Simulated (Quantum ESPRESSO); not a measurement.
# The valence band of MnSb as photoemission sees it, part 9 of 19

What would valence photoemission of MnSb look like, and what sets its shape?

Quantum ESPRESSO 7.5; DFT, PBE, plane waves, ultrasoft GBRV pseudopotentials, scalar-relativistic (the session's first sound run).

So far. Step 5 (The base run: bands): Of the bands kept, 7 cross the Fermi level on this path, both spins counted. Step 6 (With spin–orbit coupling: self-consistent run): The run ends at a pressure of -2.07 GPa.

The database entry behind the starting cell differs from later determinations by our own check (a about 0.5 % long), so it need not match the best structure at ambient conditions.

### 11. Antiparallel moments: bands

The bands are solved at chosen points on the fixed potential.

Contents of bands.in:

```
&control
  calculation = 'bands'
  prefix = 'pes'
  outdir = './tmp'
  pseudo_dir = './pp'
  verbosity = 'high'
/
&system
  ibrav = 0
  nat = 4
  ntyp = 3
  ecutwfc = 40.0
  ecutrho = 200.0
  occupations = 'smearing'
  nbnd = 44
  smearing = 'fd'
  degauss = 0.00367
  nspin = 2
  starting_magnetization(2) = 0.267
  starting_magnetization(3) = -0.267
/
&electrons
  conv_thr = 2.4e-08
  mixing_beta = 0.3
  electron_maxstep = 120
  diago_full_acc = .true.
/
ATOMIC_SPECIES
Sb 121.7600 sb_pbe_v1.4.uspp.F.UPF
Mn 54.9380 mn_pbe_v1.5.uspp.F.UPF
Mn1 54.9380 mn_pbe_v1.5.uspp.F.UPF
CELL_PARAMETERS angstrom
 4.150000000 0.000000000 0.000000000
 -2.075000000 3.594005426 0.000000000
 0.000000000 0.000000000 5.780000000
ATOMIC_POSITIONS crystal
Sb 0.666666667 0.333333333 0.750000000
Sb 0.333333333 0.666666667 0.250000000
Mn 0.000000000 0.000000000 0.500000000
Mn1 0.000000000 0.000000000 0.000000000
K_POINTS crystal
93
 0.00000000 0.00000000 0.00000000 1
 0.05000000 0.00000000 0.00000000 1
 0.10000000 0.00000000 0.00000000 1
 0.15000000 0.00000000 0.00000000 1
 0.20000000 0.00000000 0.00000000 1
 0.25000000 0.00000000 0.00000000 1
 ! [... 85 more points ...]
 0.33333300 0.33333300 0.05000000 1
 0.33333300 0.33333300 0.00000000 1
```

The run is started by

```bash
OMP_NUM_THREADS=1 mpirun -n 4 pw.x -nk 4 -in bands.in > bands.out
```

The log of the run:

```text
[banner, memory and clock lines left out]
Program PWSCF v.7.5 starts

          URL

     Atomic positions and unit cell read from directory:
     ./tmp/pes.save/

     Message from routine setup:
     using ibrav=0 with symmetry is DISCOURAGED, use correct ibrav instead

     G-vector sticks info

     bravais-lattice index     =            0
     lattice parameter (alat)  =       7.8424  a.u.
     unit-cell volume          =     581.7699 (a.u.)^3
     number of atoms/cell      =            4
     number of atomic types    =            3
     number of electrons       =        60.00
     number of Kohn-Sham states=           44
     kinetic-energy cutoff     =      40.0000  Ry
     charge density cutoff     =     200.0000  Ry
     Exchange-correlation=  SLA  PW   PBX  PBC
                           (   1   4   3   4   0   0   0)

     celldm(1)=   7.842363  celldm(2)=   0.000000  celldm(3)=   0.000000
     celldm(4)=   0.000000  celldm(5)=   0.000000  celldm(6)=   0.000000

     crystal axes: (cart. coord. in units of alat)
               a(1) = (   1.000000   0.000000   0.000000 )
               a(2) = (  -0.500000   0.866025   0.000000 )
               a(3) = (   0.000000   0.000000   1.392771 )

     reciprocal axes: (cart. coord. in units 2 pi/alat)
               b(1) = (  1.000000  0.577350 -0.000000 )
               b(2) = (  0.000000  1.154701  0.000000 )
               b(3) = (  0.000000 -0.000000  0.717993 )

     PseudoPot. # 1 for Sb read from file:
     ./pp/sb_pbe_v1.4.uspp.F.UPF
     Pseudo is Ultrasoft + core correction, Zval = 15.0
     Generated by new atomic code, or converted to UPF format
     Using radial grid of  891 points,  6 beta functions with:
                l(1) =   0
                l(2) =   0
                l(3) =   1
                l(4) =   1
                l(5) =   2
                l(6) =   2
     Q(r) pseudized with  8 coefficients,  rinner =    1.350   1.350   1.350
                                                       1.350   1.350

     PseudoPot. # 2 for Mn read from file:
     ./pp/mn_pbe_v1.5.uspp.F.UPF
     Pseudo is Ultrasoft + core correction, Zval = 15.0
     Generated by new atomic code, or converted to UPF format
     Using radial grid of  859 points,  6 beta functions with:
                l(1) =   0
                l(2) =   0
                l(3) =   1
                l(4) =   1
                l(5) =   2
                l(6) =   2
     Q(r) pseudized with  8 coefficients,  rinner =    0.950   0.950   0.950
                                                       0.950   0.950

     PseudoPot. # 3 for Mn read from file:
     ./pp/mn_pbe_v1.5.uspp.F.UPF
     Pseudo is Ultrasoft + core correction, Zval = 15.0
     Generated by new atomic code, or converted to UPF format
     Using radial grid of  859 points,  6 beta functions with:
                l(1) =   0
                l(2) =   0
                l(3) =   1
                l(4) =   1
                l(5) =   2
                l(6) =   2
     Q(r) pseudized with  8 coefficients,  rinner =    0.950   0.950   0.950
                                                       0.950   0.950

     atomic species   valence    mass     pseudopotential
     Sb               15.00   121.76000     Sb( 1.00)
     Mn               15.00    54.93800     Mn( 1.00)
     Mn1              15.00    54.93800     Mn( 1.00)

     Starting magnetic structure
     atomic species   magnetization
     Sb              0.000
     Mn              0.267
     Mn1            -0.267

     12 Sym. Ops., with inversion, found

                                    s                        frac. trans.

      isym =  1     identity

 cryst.   s( 1) = (     1          0          0      )
                  (     0          1          0      )
                  (     0          0          1      )

 cart.    s( 1) = (  1.0000000  0.0000000  0.0000000 )
                  (  0.0000000  1.0000000  0.0000000 )
                  (  0.0000000  0.0000000  1.0000000 )

      isym =  2     180 deg rotation - cart. axis [1,0,0]

 cryst.   s( 2) = (     1          0          0      )
                  (    -1         -1          0      )
                  (     0          0         -1      )

 cart.    s( 2) = (  1.0000000 -0.0000000  0.0000000 )
                  (  0.0000000 -1.0000000  0.0000000 )
                  (  0.0000000  0.0000000 -1.0000000 )

      isym =  3     120 deg rotation - cryst. axis [0,0,1]

 cryst.   s( 3) = (     0          1          0      )
                  (    -1         -1          0      )
                  (     0          0          1      )

 cart.    s( 3) = ( -0.5000000 -0.8660254  0.0000000 )
                  (  0.8660254 -0.5000000  0.0000000 )
                  (  0.0000000  0.0000000  1.0000000 )

      isym =  4     120 deg rotation - cryst. axis [0,0,-1]

 cryst.   s( 4) = (    -1         -1          0      )
                  (     1          0          0      )
                  (     0          0          1      )

 cart.    s( 4) = ( -0.5000000  0.8660254  0.0000000 )
                  ( -0.8660254 -0.5000000  0.0000000 )
                  (  0.0000000  0.0000000  1.0000000 )

      isym =  5     180 deg rotation - cryst. axis [0,1,0]

 cryst.   s( 5) = (    -1         -1          0      )
[...]
cart.    s( 5) = ( -0.5000000 -0.8660254  0.0000000 )
[...]
isym =  6     180 deg rotation - cryst. axis [1,1,0]

 cryst.   s( 6) = (     0          1          0      )
[...]
cart.    s( 6) = ( -0.5000000  0.8660254  0.0000000 )
[...]
isym =  7     inversion

 cryst.   s( 7) = (    -1          0          0      )
[...]
cart.    s( 7) = ( -1.0000000 -0.0000000  0.0000000 )
[...]
isym =  8     inv. 180 deg rotation - cart. axis [1,0,0]

 cryst.   s( 8) = (    -1          0          0      )
[...]
cart.    s( 8) = ( -1.0000000  0.0000000  0.0000000 )
[...]
isym =  9     inv. 120 deg rotation - cryst. axis [0,0,1]

 cryst.   s( 9) = (     0         -1          0      )
[...]
cart.    s( 9) = (  0.5000000  0.8660254  0.0000000 )
[...]
isym = 10     inv. 120 deg rotation - cryst. axis [0,0,-1]

 cryst.   s(10) = (     1          1          0      )
[...]
cart.    s(10) = (  0.5000000 -0.8660254  0.0000000 )
[...]
isym = 11     inv. 180 deg rotation - cryst. axis [0,1,0]

 cryst.   s(11) = (     1          1          0      )
                  (     0         -1          0      )
                  (     0          0          1      )

[...]
k(   89) = (   0.3333330   0.3333330   0.2000000), wk =   0.0107527
        k(   90) = (   0.3333330   0.3333330   0.1500000), wk =   0.0107527
        k(   91) = (   0.3333330   0.3333330   0.1000000), wk =   0.0107527
        k(   92) = (   0.3333330   0.3333330   0.0500000), wk =   0.0107527
        k(   93) = (   0.3333330   0.3333330   0.0000000), wk =   0.0107527

     Dense  grid:    27823 G-vectors     FFT dimensions: (  36,  36,  50)

     Smooth grid:    19843 G-vectors     FFT dimensions: (  32,  32,  45)

     Dynamical RAM for                 wfc:       1.67 MB

     Dynamical RAM for     wfc (w. buffer):       1.67 MB

     Dynamical RAM for           str. fact:       1.27 MB

     Dynamical RAM for           local pot:       0.00 MB

     Dynamical RAM for          nlocal pot:       2.73 MB

     Dynamical RAM for                qrad:       3.41 MB

     Dynamical RAM for          rho,v,vnew:       5.51 MB

     Dynamical RAM for           G-vectors:       1.74 MB

     Dynamical RAM for          h,s,v(r/c):       0.35 MB

     Dynamical RAM for          <psi|beta>:       0.05 MB

     Dynamical RAM for                 psi:       3.34 MB

     Dynamical RAM for                hpsi:       3.34 MB

     Dynamical RAM for                spsi:       3.34 MB

     Dynamical RAM for      wfcinit/wfcrot:       3.38 MB

     Dynamical RAM for           addusdens:      20.69 MB

     Check: negative core charge=   -0.000033
     Generating pointlists ...
     new r_m :   0.2781 (alat units)  2.1811 (a.u.) for type    1
     new r_m :   0.2781 (alat units)  2.1811 (a.u.) for type    2
     new r_m :   0.2781 (alat units)  2.1811 (a.u.) for type    3

     The potential is recalculated from file :
     ./tmp/pes.save/charge-density

     negative rho (up, down):  4.095E-05 4.103E-05
     Starting wfcs are   44 randomized atomic wfcs

     Band Structure Calculation
     Davidson diagonalization with overlap

     Computing kpt #:     1  of    47 on this pool

     Computing kpt #:     2  of    47 on this pool

     Computing kpt #:     3  of    47 on this pool

     Computing kpt #:     4  of    47 on this pool

     Computing kpt #:     5  of    47 on this pool

     Computing kpt #:     6  of    47 on this pool

     Computing kpt #:     7  of    47 on this pool

     Computing kpt #:     8  of    47 on this pool

     Computing kpt #:     9  of    47 on this pool

     Computing kpt #:    10  of    47 on this pool

     Computing kpt #:    11  of    47 on this pool

     Computing kpt #:    12  of    47 on this pool

     Computing kpt #:    13  of    47 on this pool

     Computing kpt #:    14  of    47 on this pool

     Computing kpt #:    15  of    47 on this pool

     Computing kpt #:    16  of    47 on this pool

[...]
Computing kpt #:    40  of    47 on this pool

     Computing kpt #:    41  of    47 on this pool

     Computing kpt #:    42  of    47 on this pool

     Computing kpt #:    43  of    47 on this pool

     Computing kpt #:    44  of    47 on this pool

     Computing kpt #:    45  of    47 on this pool

     Computing kpt #:    46  of    47 on this pool

     Computing kpt #:    47  of    47 on this pool

     ethr =  4.00E-11,  avg # of iterations = 33.8

     End of band structure calculation

 ------ SPIN UP ------------

          k = 0.0000 0.0000 0.0000 (  2499 PWs)   bands (ev):

   -69.0141 -65.2552 -37.7702 -37.7702 -37.7431 -34.0927 -34.0850 -34.0850
   -16.7592 -16.7592 -16.7494 -16.7477 -16.7366 -16.7366 -16.7102 -16.7102
   -16.7088 -16.7088   0.5994   3.4935   6.7314   8.6716   8.6716   9.4610
     9.5207   9.5207  11.3202  11.3202  12.6373  12.6373  12.8967  12.8967
    13.5635  14.6265  15.1948  15.3382  15.3382  16.9554  17.8711  17.8711
    19.9488  19.9488  20.3727  21.2168

          k = 0.0500 0.0289 0.0000 (  2491 PWs)   bands (ev):

   -69.0141 -65.2552 -37.7703 -37.7702 -37.7431 -34.0927 -34.0850 -34.0850
   -16.7592 -16.7591 -16.7493 -16.7476 -16.7369 -16.7366 -16.7101 -16.7100
   -16.7088 -16.7086   0.6255   3.4955   6.7621   8.6652   8.6787   9.4508
     9.5117   9.5139  11.2379  11.3077  12.3902  12.5279  12.9418  12.9793
    13.5916  14.6384  14.8514  15.3381  15.7748  17.1320  17.8144  17.9689
    19.6416  19.7867  20.1244  21.3800

          k = 0.1000 0.0577 0.0000 (  2479 PWs)   bands (ev):

   -69.0141 -65.2552 -37.7703 -37.7703 -37.7431 -34.0927 -34.0851 -34.0850
   -16.7593 -16.7587 -16.7491 -16.7474 -16.7376 -16.7365 -16.7099 -16.7095
   -16.7088 -16.7080   0.7033   3.5004   6.8539   8.6448   8.6995   9.4051
     9.4935   9.4947  10.9971  11.2658  11.9455  12.3469  12.9446  13.0855
    13.6239  14.3942  14.8182  15.3509  16.2182  17.5364  17.8468  18.2422
    19.0257  19.4320  19.6681  21.7484

          k = 0.1500 0.0866 0.0000 (  2481 PWs)   bands (ev):

   -69.0141 -65.2552 -37.7705 -37.7703 -37.7431 -34.0927 -34.0853 -34.0851
[...]
18.6133  19.0729  19.2914  21.7943

          k = 0.2000 0.1155 0.0000 (  2480 PWs)   bands (ev):

[...]
18.9472  19.2875  19.6772  21.8427

          k = 0.2500 0.1443 0.0000 (  2494 PWs)   bands (ev):

[...]
19.3241  19.8913  20.6790  21.9580

          k = 0.3000 0.1732 0.0000 (  2482 PWs)   bands (ev):

[...]
19.9945  20.5838  21.6677  22.1808

          k = 0.3500 0.2021 0.0000 (  2478 PWs)   bands (ev):

[...]
20.7886  21.3327  22.2756  22.7232

          k = 0.4000 0.2309 0.0000 (  2478 PWs)   bands (ev):

[...]
21.6158  22.1094  22.6280  23.2728

          k = 0.4500 0.2598 0.0000 (  2474 PWs)   bands (ev):

[...]
22.3443  22.8379  22.9719  23.5570

          k = 0.5000 0.2887 0.0000 (  2478 PWs)   bands (ev):

[...]
22.6657  23.1776  23.2160  23.6415

          k = 0.4833 0.3175 0.0000 (  2480 PWs)   bands (ev):

[...]
22.6277  22.9383  23.1779  23.8840

          k = 0.4667 0.3464 0.0000 (  2486 PWs)   bands (ev):

[...]
22.5126  22.5147  23.1800  24.1686

          k = 0.4500 0.3753 0.0000 (  2480 PWs)   bands (ev):

[...]
22.0825  22.3234  23.1838  24.2968

          k = 0.4333 0.4041 0.0000 (  2486 PWs)   bands (ev):

[...]
21.6603  22.0729  23.1827  24.2648

          k = 0.4167 0.4330 0.0000 (  2490 PWs)   bands (ev):

[...]
21.2562  21.7805  23.1629  24.0112

[...]
21.3711  21.5819  22.9621  23.0241

          k = 0.4667 0.3464 0.3590 (  2494 PWs)   bands (ev):

[...]
21.0625  21.2416  23.0745  23.1235

          k = 0.4500 0.3753 0.3590 (  2490 PWs)   bands (ev):

[...]
20.6857  20.8607  22.8655  22.9901

          k = 0.4333 0.4041 0.3590 (  2478 PWs)   bands (ev):

[...]
20.2925  20.4866  22.5145  22.6546

          k = 0.4167 0.4330 0.3590 (  2492 PWs)   bands (ev):

[...]
19.9098  20.1440  22.1357  22.2758

          k = 0.4000 0.4619 0.3590 (  2492 PWs)   bands (ev):

[...]
19.5740  19.8636  21.7638  21.9008

          k = 0.3833 0.4907 0.3590 (  2494 PWs)   bands (ev):

[...]
9.4806   9.5741   9.7450  10.0038  10.0445  12.0797  12.3034  12.6206
    13.2527  13.2642  15.3822  15.6836  17.3407  17.6887  18.9364  19.2228
    19.4510  19.7298  21.4141  21.5477

          k = 0.3667 0.5196 0.3590 (  2502 PWs)   bands (ev):

   -69.0141 -65.2552 -37.7712 -37.7709 -37.7426 -34.0932 -34.0863 -34.0860
   -16.7563 -16.7563 -16.7497 -16.7495 -16.7373 -16.7372 -16.7064 -16.7063
   -16.7043 -16.7042   2.9770   2.9922   7.3082   7.4568   8.0288   8.2297
     9.4850   9.5293   9.7243   9.9897  10.0332  12.1100  12.2468  12.6216
    13.2597  13.2602  15.5285  15.7314  17.6164  17.8402  18.7194  19.1837
    19.6811  19.8522  21.1035  21.2323

          k = 0.3500 0.5485 0.3590 (  2486 PWs)   bands (ev):

   -69.0141 -65.2552 -37.7711 -37.7710 -37.7426 -34.0932 -34.0862 -34.0861
[... further rows ...]
```

Run time: 49 s. Hardware: 4 MPI ranks of Arm Neoverse V2, shared host; 3.3 min of CPU time.

The electronic bands at the labelled points (eV, zero at the Fermi level; # counts the bands kept):

```csv
point,up #11,up #12,up #13,up #14,down #11,down #12,down #13,down #14
Γ,0.55,0.55,0.81,0.81,0.55,0.55,0.80,0.80
halfway,-1.20,-0.11,0.54,1.07,-1.20,-0.11,0.54,1.07
M,-2.14,-0.77,-0.20,0.89,-2.14,-0.77,-0.20,0.89
halfway,-1.55,-0.70,-0.36,0.72,-1.55,-0.70,-0.36,0.71
K,-1.59,-0.67,-0.67,0.33,-1.59,-0.67,-0.67,0.33
halfway,-0.59,-0.51,0.61,0.84,-0.59,-0.51,0.61,0.84
Γ,0.55,0.55,0.81,0.81,0.55,0.55,0.80,0.80
halfway,0.58,0.58,0.80,1.29,0.58,0.58,0.80,1.29
A,-0.73,0.56,0.56,0.93,-0.73,0.56,0.56,0.93
halfway,-1.11,0.06,0.52,0.68,-1.11,0.06,0.52,0.68
L,-1.56,0.26,0.35,0.93,-1.56,0.26,0.35,0.93
halfway,-1.98,-0.04,0.37,0.52,-1.98,-0.04,0.37,0.51
H,-2.09,0.08,0.08,0.53,-2.09,0.08,0.08,0.53
halfway,-1.19,-0.47,0.47,0.90,-1.19,-0.47,0.47,0.90
A,-0.73,0.56,0.56,0.93,-0.73,0.56,0.56,0.93
jump to L,-1.56,0.26,0.35,0.93,-1.56,0.26,0.35,0.93
halfway,-1.86,-0.09,-0.03,0.91,-1.86,-0.09,-0.03,0.91
M,-2.14,-0.77,-0.20,0.89,-2.14,-0.77,-0.20,0.89
jump to H,-2.09,0.08,0.08,0.53,-2.09,0.08,0.08,0.53
halfway,-1.90,-0.18,-0.18,0.50,-1.89,-0.18,-0.18,0.50
K,-1.59,-0.67,-0.67,0.33,-1.59,-0.67,-0.67,0.33
```

Of the bands kept, 6 cross the Fermi level on this path, both spins counted.

(Part 9 of 19 ends here.)

[Logs are printed without paths, hosts, clocks, repeated set-up lines and the standing remarks that a program may print on its own settings, such as how far it seeks lower states.]

[Hosts, paths, dates, database ids (printed as entryN), source tags and the programs' standing remarks are cut or masked in the printed files.]

[Maps of the electrostatic potential energy from the unnamed code leave out the sawtooth potential of an applied field or a dipole correction, so their vacuum need not be flat; work functions include it.]

[Peak lists hold at most the 14 tallest peaks of each spectrum; further lines can be left out.]
